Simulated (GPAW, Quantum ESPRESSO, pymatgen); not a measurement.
# How much do settings move the PBEsol cell of Sn2Pt?

The experiment: a structure determination of Sn2Pt (Journal of Alloys Compd. 215 175 1994; from the Crystallography Open Database) gives coordinates of symmetry Fm-3m and, in the standard setting, a = 6.4390 Å; the temperature isn't stated. Of 2 other database entries left by a screen for date, conditions and known doubts (one for each paper, copies merged, outliers from papers on other subjects dropped), 2 agree within 0.3 % on the edges; their volumes differ by -0.7 to -0.3 %. The calculations give a static lattice, without the thermal and zero-point expansion that the measured cell holds, so a cell somewhat smaller than measured can be the better one. The base settings aren't converged: a higher cutoff moves the PBEsol volume by -0.8 %. Before PBEsol is judged against this, how far do numerical settings move its result?

Main program and level: Quantum ESPRESSO 7.5; plane-wave DFT, scalar-relativistic, without spin-orbit coupling; levels PBEsol, program as each step says.

## 1. The starting structure

Symmetry: Fm-3m, No. 225, cubic system. The conventional cell has a = 6.439 Å, b = 6.439 Å, c = 6.439 Å, α = 90.00°, β = 90.00°, γ = 90.00°. Nearest to Sn lie 4 Pt at 2.79 Å. Nearest to Pt lie 8 Sn at 2.79 Å. Farther neighbours are not listed.

Structure file:

```cif
data_structure
_symmetry_space_group_name_H-M 'Fm-3m'
_symmetry_Int_Tables_number 225
_cell_length_a 6.4390
_cell_length_b 6.4390
_cell_length_c 6.4390
_cell_angle_alpha 90.000
_cell_angle_beta 90.000
_cell_angle_gamma 90.000
_cell_volume 266.97
loop_
_atom_site_label
_atom_site_type_symbol
_atom_site_symmetry_multiplicity
_atom_site_Wyckoff_symbol
_atom_site_fract_x
_atom_site_fract_y
_atom_site_fract_z
_atom_site_occupancy
Sn1 Sn 8 c 0.25000 0.75000 0.75000 1
Pt1 Pt 4 a 0.00000 0.00000 0.00000 1
```

## 2. PBEsol, the base run (Quantum ESPRESSO, GBRV 1.5 ultrasoft)

PBEsol is the base level; it sets the cell against which the other runs are read. The cutoff is 544 eV.

The input, pw.in:

```
&control
  calculation = 'vc-relax'
  pseudo_dir = './'
  outdir = './tmp'
  disk_io = 'none'
  tstress = .true.
  tprnfor = .true.
  forc_conv_thr = 3.89e-04
  etot_conv_thr = 1.0e-4
  nstep = 60
/
&system
  ibrav = 0
  nat = 3
  ntyp = 2
  ecutwfc = 40
  ecutrho = 240
  occupations = 'smearing'
  smearing = 'fd'
  degauss = 0.00367
/
&electrons
  conv_thr = 1.5e-08
  mixing_beta = 0.4
  electron_maxstep = 120
/
&ions
/
&cell
  press_conv_thr = 0.15
/
ATOMIC_SPECIES
  Sn 118.710 sn_pbesol_v1.4.uspp.F.UPF
  Pt 195.084 pt_pbesol_v1.4.uspp.F.UPF
CELL_PARAMETERS angstrom
  0.00000000 3.21950000 3.21950000
  3.21950000 0.00000000 3.21950000
  3.21950000 3.21950000 0.00000000
ATOMIC_POSITIONS crystal
  Sn 0.25000000 0.25000000 0.25000000
  Sn 0.75000000 0.75000000 0.75000000
  Pt 0.00000000 0.00000000 0.00000000
K_POINTS automatic
  9 9 9 0 0 0
```

On the command line:

```bash
OMP_NUM_THREADS=1 mpirun -n 4 pw.x -nk 4 -in pw.in > pw.x.log
```

Output:

```text
Program PWSCF v.7.5 starts

     This program is part of the open-source Quantum ESPRESSO suite
     for quantum simulation of materials; please cite
         "P. Giannozzi et al., J. Phys.:Condens. Matter 21 395502 (2009);
         "P. Giannozzi et al., J. Phys.:Condens. Matter 29 465901 (2017);
         "P. Giannozzi et al., J. Chem. Phys. 152 154105 (2020);
          URL
     in publications or presentations arising from this work. More details at

     Parallel version (MPI & OpenMP), running on       4 processor cores
     Number of MPI processes:                 4
     Threads/MPI process:                     1

     MPI processes distributed on     1 nodes
     32676 MiB available memory on the printing compute node when the environment starts

     Current dimensions of program PWSCF are:
     Max number of different atomic species (ntypx) = 10
     Max number of k-points (npk) =  40000
     Max angular momentum in pseudopotentials (lmaxx) =  4
     Message from routine setup:
     using ibrav=0 with symmetry is DISCOURAGED, use correct ibrav instead

     K-points division:     npool     =       4
     Subspace diagonalization in iterative solution of the eigenvalue problem:
     a serial algorithm will be used

     G-vector sticks info
     --------------------
     sticks:   dense  smooth     PW     G-vecs:    dense   smooth      PW
     Sum        1237     823    253                28475    15473    2637

     Using Slab Decomposition

     bravais-lattice index     =            0
     lattice parameter (alat)  =       8.6040  a.u.
     unit-cell volume          =     450.3933 (a.u.)^3
     number of atoms/cell      =            3
     number of atomic types    =            2
     number of electrons       =        44.00
     number of Kohn-Sham states=           26
     kinetic-energy cutoff     =      40.0000  Ry
     charge density cutoff     =     240.0000  Ry
     scf convergence threshold =      1.5E-08
     mixing beta               =       0.4000
     number of iterations used =            8  plain     mixing
     energy convergence thresh.=      1.0E-04
     force convergence thresh. =      3.9E-04
     press convergence thresh. =      1.5E-01
     Exchange-correlation= SLA  PW   PSX  PSC
                           (   1   4  10   8   0   0   0)
     nstep                     =           60

     celldm(1)=   8.604037  celldm(2)=   0.000000  celldm(3)=   0.000000
     celldm(4)=   0.000000  celldm(5)=   0.000000  celldm(6)=   0.000000

     crystal axes: (cart. coord. in units of alat)
               a(1) = (   0.000000   0.707107   0.707107 )
               a(2) = (   0.707107   0.000000   0.707107 )
               a(3) = (   0.707107   0.707107   0.000000 )

     reciprocal axes: (cart. coord. in units 2 pi/alat)
               b(1) = ( -0.707107  0.707107  0.707107 )
               b(2) = (  0.707107 -0.707107  0.707107 )
               b(3) = (  0.707107  0.707107 -0.707107 )

     PseudoPot. # 1 for Sn read from file:
     ./sn_pbesol_v1.4.uspp.F.UPF
     Pseudo is Ultrasoft + core correction, Zval = 14.0
     Generated by new atomic code, or converted to UPF format
     Using radial grid of  891 points,  6 beta functions with:
                l(1) =   0
                l(2) =   0
                l(3) =   1
                l(4) =   1
                l(5) =   2
                l(6) =   2
     Q(r) pseudized with  8 coefficients,  rinner =    1.350   1.350   1.350
                                                       1.350   1.350

     PseudoPot. # 2 for Pt read from file:
     ./pt_pbesol_v1.4.uspp.F.UPF
     Pseudo is Ultrasoft + core correction, Zval = 16.0
     Generated by new atomic code, or converted to UPF format
     Using radial grid of  985 points,  6 beta functions with:
                l(1) =   0
                l(2) =   0
                l(3) =   1
                l(4) =   1
[...]
Q(r) pseudized with  8 coefficients,  rinner =    1.300   1.300   1.300
                                                       1.300   1.300

     atomic species   valence    mass     pseudopotential
     Sn               14.00   118.71000     Sn( 1.00)
     Pt               16.00   195.08400     Pt( 1.00)

     48 Sym. Ops., with inversion, found

   Cartesian axes

     site n.     atom                  positions (alat units)
         1        Sn     tau(   1) = (   0.3535534   0.3535534   0.3535534  )
         2        Sn     tau(   2) = (   1.0606602   1.0606602   1.0606602  )
         3        Pt     tau(   3) = (   0.0000000   0.0000000   0.0000000  )

     number of k points=    35  Fermi-Dirac smearing, width (Ry)=  0.0037
     [... k-point list left out ...]

     Dense  grid:    28475 G-vectors     FFT dimensions: (  45,  45,  45)

     Smooth grid:    15473 G-vectors     FFT dimensions: (  36,  36,  36)

     Estimated max dynamical RAM per process >      55.06 MB

     Estimated total dynamical RAM >     199.37 MB

     Check: negative core charge=   -0.000001

     Initial potential from superposition of free atoms

     starting charge      41.4999, renormalised to      44.0000

     negative rho (up, down):  1.930E-01 0.000E+00
     Starting wfcs are   30 randomized atomic wfcs

[...]
a(1) = (   0.000000   0.707669   0.707669 )
               a(2) = (   0.707669   0.000000   0.707669 )
               a(3) = (   0.707669   0.707669   0.000000 )

     reciprocal axes: (cart. coord. in units 2 pi/alat)
               b(1) = ( -0.706545  0.706545  0.706545 )
               b(2) = (  0.706545 -0.706545  0.706545 )
               b(3) = (  0.706545  0.706545 -0.706545 )

     PseudoPot. # 1 for Sn read from file:
     ./sn_pbesol_v1.4.uspp.F.UPF
     Pseudo is Ultrasoft + core correction, Zval = 14.0
     Generated by new atomic code, or converted to UPF format
     Using radial grid of  891 points,  6 beta functions with:
[...]
Q(r) pseudized with  8 coefficients,  rinner =    1.350   1.350   1.350
                                                       1.350   1.350

     PseudoPot. # 2 for Pt read from file:
     ./pt_pbesol_v1.4.uspp.F.UPF
     Pseudo is Ultrasoft + core correction, Zval = 16.0
     Generated by new atomic code, or converted to UPF format
     Using radial grid of  985 points,  6 beta functions with:
[...]
l(2) =   0
                l(3) =   1
                l(4) =   1
                l(5) =   2
                l(6) =   2
     Q(r) pseudized with  8 coefficients,  rinner =    1.300   1.300   1.300
                                                       1.300   1.300

     atomic species   valence    mass     pseudopotential
     Sn               14.00   118.71000     Sn( 1.00)
     Pt               16.00   195.08400     Pt( 1.00)

     48 Sym. Ops., with inversion, found

   Cartesian axes

     site n.     atom                  positions (alat units)
         1        Sn     tau(   1) = (   0.3538343   0.3538343   0.3538343  )
         2        Sn     tau(   2) = (   1.0615028   1.0615028   1.0615028  )
         3        Pt     tau(   3) = (   0.0000000  -0.0000000   0.0000000  )

     number of k points=    35  Fermi-Dirac smearing, width (Ry)=  0.0037
     [... k-point list left out ...]

     Dense  grid:    28475 G-vectors     FFT dimensions: (  45,  45,  45)

     Smooth grid:    15473 G-vectors     FFT dimensions: (  36,  36,  36)

     Estimated max dynamical RAM per process >      55.51 MB

     Estimated total dynamical RAM >     201.20 MB

     Check: negative core charge=   -0.000001

     Initial potential from superposition of free atoms

     starting charge      41.4999, renormalised to      44.0000

[...]
Starting wfcs are   30 randomized atomic wfcs

[...]
per-process dynamical memory:    51.6 Mb

     Self-consistent Calculation

[...]
c_bands:  5 eigenvalues not converged
     c_bands:  2 eigenvalues not converged
     c_bands:  2 eigenvalues not converged
     c_bands:  1 eigenvalues not converged
[...]
total energy              =    -528.47336073 Ry
[...]
iteration #  9     ecut=    40.00 Ry     beta= 0.40
     Davidson diagonalization with overlap
     ethr =  4.39E-07,  avg # of iterations =  1.9

[...]
total cpu time spent up to now is       40.2 secs

     total energy              =    -528.47337817 Ry
     estimated scf accuracy    <       0.00001628 Ry

     iteration # 10     ecut=    40.00 Ry     beta= 0.40
     Davidson diagonalization with overlap
     ethr =  3.70E-08,  avg # of iterations =  3.7

[...]
total cpu time spent up to now is       41.2 secs

     total energy              =    -528.47338186 Ry
     estimated scf accuracy    <       0.00000057 Ry

     iteration # 11     ecut=    40.00 Ry     beta= 0.40
     Davidson diagonalization with overlap
     ethr =  1.29E-09,  avg # of iterations =  4.6

     negative rho (up, down):  1.735E-01 0.000E+00

     total cpu time spent up to now is       42.4 secs

     total energy              =    -528.47338221 Ry
     estimated scf accuracy    <       0.00000013 Ry

     iteration # 12     ecut=    40.00 Ry     beta= 0.40
     Davidson diagonalization with overlap
     ethr =  3.06E-10,  avg # of iterations =  2.2

     negative rho (up, down):  1.735E-01 0.000E+00

     total cpu time spent up to now is       43.3 secs

     total energy              =    -528.47338225 Ry
     estimated scf accuracy    <          3.1E-09 Ry

     iteration # 13     ecut=    40.00 Ry     beta= 0.40
     Davidson diagonalization with overlap
     ethr =  7.07E-12,  avg # of iterations =  4.9

     negative rho (up, down):  1.735E-01 0.000E+00

     total cpu time spent up to now is       44.6 secs

     End of self-consistent calculation
     [... eigenvalues left out ...]
     the Fermi energy is    14.1084 ev

!    total energy              =    -528.47338225 Ry
     estimated scf accuracy    <          4.0E-11 Ry
     smearing contrib. (-TS)   =      -0.00089164 Ry
     internal energy E=F+TS    =    -528.47249061 Ry

     The total energy is F=E-TS. E is the sum of the following terms:
     one-electron contribution =    -162.62016233 Ry
     hartree contribution      =     114.17612175 Ry
     xc contribution           =    -141.97366111 Ry
     ewald contribution        =    -338.05478892 Ry

     convergence has been achieved in  13 iterations

     negative rho (up, down):  1.735E-01 0.000E+00

     Forces acting on atoms (cartesian axes, Ry/au):

     atom    1 type  1   force =     0.00000000    0.00000000   -0.00000000
     atom    2 type  1   force =    -0.00000000   -0.00000000    0.00000000
     atom    3 type  2   force =    -0.00000000    0.00000000    0.00000000

     Total force =     0.000000     Total SCF correction =     0.000000

     Computing stress (Cartesian axis) and pressure

     negative rho (up, down):  1.735E-01 0.000E+00
          total   stress  (Ry/bohr**3)                   (kbar)     P=       -0.08
  -0.00000057   0.00000000   0.00000000           -0.08        0.00        0.00
   0.00000000  -0.00000057  -0.00000000            0.00       -0.08       -0.00
   0.00000000  -0.00000000  -0.00000057            0.00       -0.00       -0.08

     Message from routine punch:
     Nothing written, as per user request (disk_io='none')

     [... timings left out ...]
=------------------------------------------------------------------------------=
   JOB DONE.
=------------------------------------------------------------------------------=
```

Elapsed: 46 s, on 4 MPI ranks of Arm Neoverse V1, shared host; peak memory 0.36 GiB; 3 min of CPU time.

Little changed from the start: no atom moved by 0.005 Å and no cell edge by 0.1 %.

Quantum ESPRESSO ends a cell relaxation with one calculation on a basis chosen anew, whose energy isn't comparable with those of the walk. The program keeps the symmetry of the start, so no distortion to lower symmetry was tested.

Conventional cell: a = 6.4441 Å (+0.08 %); volume 22.300 Å³ an atom.

PBEsol: volume error +0.2 %.

## 3. PBEsol, k-mesh 4×4×4

This run takes the base input with another k-mesh, to see whether the cell has converged in Brillouin-zone sampling.

Edit pw.in of step 2 so:

```diff
@@ -43,2 +43,2 @@
 K_POINTS automatic
-  9 9 9 0 0 0
+  4 4 4 0 0 0
```

Output:

```text
[banner, memory and clock lines left out]
Program PWSCF v.7.5 starts

          URL

     Message from routine setup:
     using ibrav=0 with symmetry is DISCOURAGED, use correct ibrav instead

     G-vector sticks info

     bravais-lattice index     =            0
     lattice parameter (alat)  =       8.6040  a.u.
     unit-cell volume          =     450.3933 (a.u.)^3
     number of atoms/cell      =            3
[...]
Computing stress (Cartesian axis) and pressure

     negative rho (up, down):  1.734E-01 0.000E+00
          total   stress  (Ry/bohr**3)                   (kbar)     P=        0.00
[...]
0.00000000   0.00000003   0.00000000            0.00        0.00        0.00
   0.00000000   0.00000000   0.00000003            0.00        0.00        0.00

     Message from routine punch:
     Nothing written, as per user request (disk_io='none')

     [... timings left out ...]
[key lines of the parts left out:]
!    total energy              =    -528.47229873 Ry
the Fermi energy is    14.2063 ev
convergence has been achieved in  16 iterations
```

It took 15 s on 4 MPI ranks; peak memory 0.32 GiB.

Conventional cell: a = 6.4436 Å (+0.07 %); volume 22.295 Å³ an atom.

PBEsol, k-mesh 4×4×4: volume error +0.2 %, against +0.2 % for PBEsol; the edges move by 0.01 % at most.

## 4. PBEsol, cutoff 735 eV

This run takes the base input with another plane-wave cutoff, for wavefunctions and density alike. Stress converges more slowly with the basis than energy does, so cells feel a low cutoff first.

Edit pw.in of step 3 so:

```diff
@@ -15,4 +15,4 @@
   ntyp = 2
-  ecutwfc = 40
-  ecutrho = 240
+  ecutwfc = 54
+  ecutrho = 324
   occupations = 'smearing'
@@ -43,2 +43,2 @@
 K_POINTS automatic
-  4 4 4 0 0 0
+  9 9 9 0 0 0
```

Output:

```text
[banner, memory and clock lines left out]
Program PWSCF v.7.5 starts

          URL

     Message from routine setup:
     using ibrav=0 with symmetry is DISCOURAGED, use correct ibrav instead

     G-vector sticks info

     bravais-lattice index     =            0
     lattice parameter (alat)  =       8.6040  a.u.
     unit-cell volume          =     450.3933 (a.u.)^3
     number of atoms/cell      =            3
[...]
Computing stress (Cartesian axis) and pressure

     negative rho (up, down):  1.741E-01 0.000E+00
          total   stress  (Ry/bohr**3)                   (kbar)     P=       -0.46
[...]
0.00000000  -0.00000311  -0.00000000            0.00       -0.46       -0.00
   0.00000000  -0.00000000  -0.00000311            0.00       -0.00       -0.46

     Message from routine punch:
     Nothing written, as per user request (disk_io='none')

     [... timings left out ...]
[key lines of the parts left out:]
!    total energy              =    -528.49287743 Ry
the Fermi energy is    14.2775 ev
convergence has been achieved in  14 iterations
```

It took 87 s on 4 MPI ranks; peak memory 0.44 GiB; 5.8 min of CPU time.

Conventional cell: a = 6.4262 Å (-0.20 %); volume 22.114 Å³ an atom.

PBEsol, cutoff 735 eV: volume error -0.6 %, against +0.2 % for PBEsol; the edges move by 0.28 % at most.

## 5. PBEsol, k-mesh 7×7×7

This run takes the base input with another k-mesh, to see whether the cell has converged in Brillouin-zone sampling.

Edit pw.in of step 4 so:

```diff
@@ -15,4 +15,4 @@
   ntyp = 2
-  ecutwfc = 54
-  ecutrho = 324
+  ecutwfc = 40
+  ecutrho = 240
   occupations = 'smearing'
@@ -43,2 +43,2 @@
 K_POINTS automatic
-  9 9 9 0 0 0
+  7 7 7 0 0 0
```

Output:

```text
[banner, memory and clock lines left out]
Program PWSCF v.7.5 starts

          URL

     Message from routine setup:
     using ibrav=0 with symmetry is DISCOURAGED, use correct ibrav instead

     G-vector sticks info

     bravais-lattice index     =            0
     lattice parameter (alat)  =       8.6040  a.u.
     unit-cell volume          =     450.3933 (a.u.)^3
     number of atoms/cell      =            3
[...]
Computing stress (Cartesian axis) and pressure

     negative rho (up, down):  1.736E-01 0.000E+00
          total   stress  (Ry/bohr**3)                   (kbar)     P=       -0.19
[...]
0.00000000  -0.00000129   0.00000000            0.00       -0.19        0.00
   0.00000000  -0.00000000  -0.00000129            0.00       -0.00       -0.19

     Message from routine punch:
     Nothing written, as per user request (disk_io='none')

     [... timings left out ...]
[key lines of the parts left out:]
!    total energy              =    -528.47279848 Ry
the Fermi energy is    14.1540 ev
convergence has been achieved in  15 iterations
```

Elapsed: 30 s, on 4 MPI ranks; peak memory 0.36 GiB.

Conventional cell: a = 6.4486 Å (+0.15 %); volume 22.347 Å³ an atom.

PBEsol, k-mesh 7×7×7: volume error +0.4 %, against +0.2 % for PBEsol; the edges move by 0.07 % at most.

(Part 1 of 2 ends here.)

[Logs are printed without paths, hosts, clocks, repeated set-up lines and the standing remarks that a program may print on its own settings, such as how far it seeks lower states.]

[Hosts, paths, dates, database ids (printed as entryN), source tags and the programs' standing remarks are cut or masked in the printed files.]

[Quantum ESPRESSO's closing line is left out.]
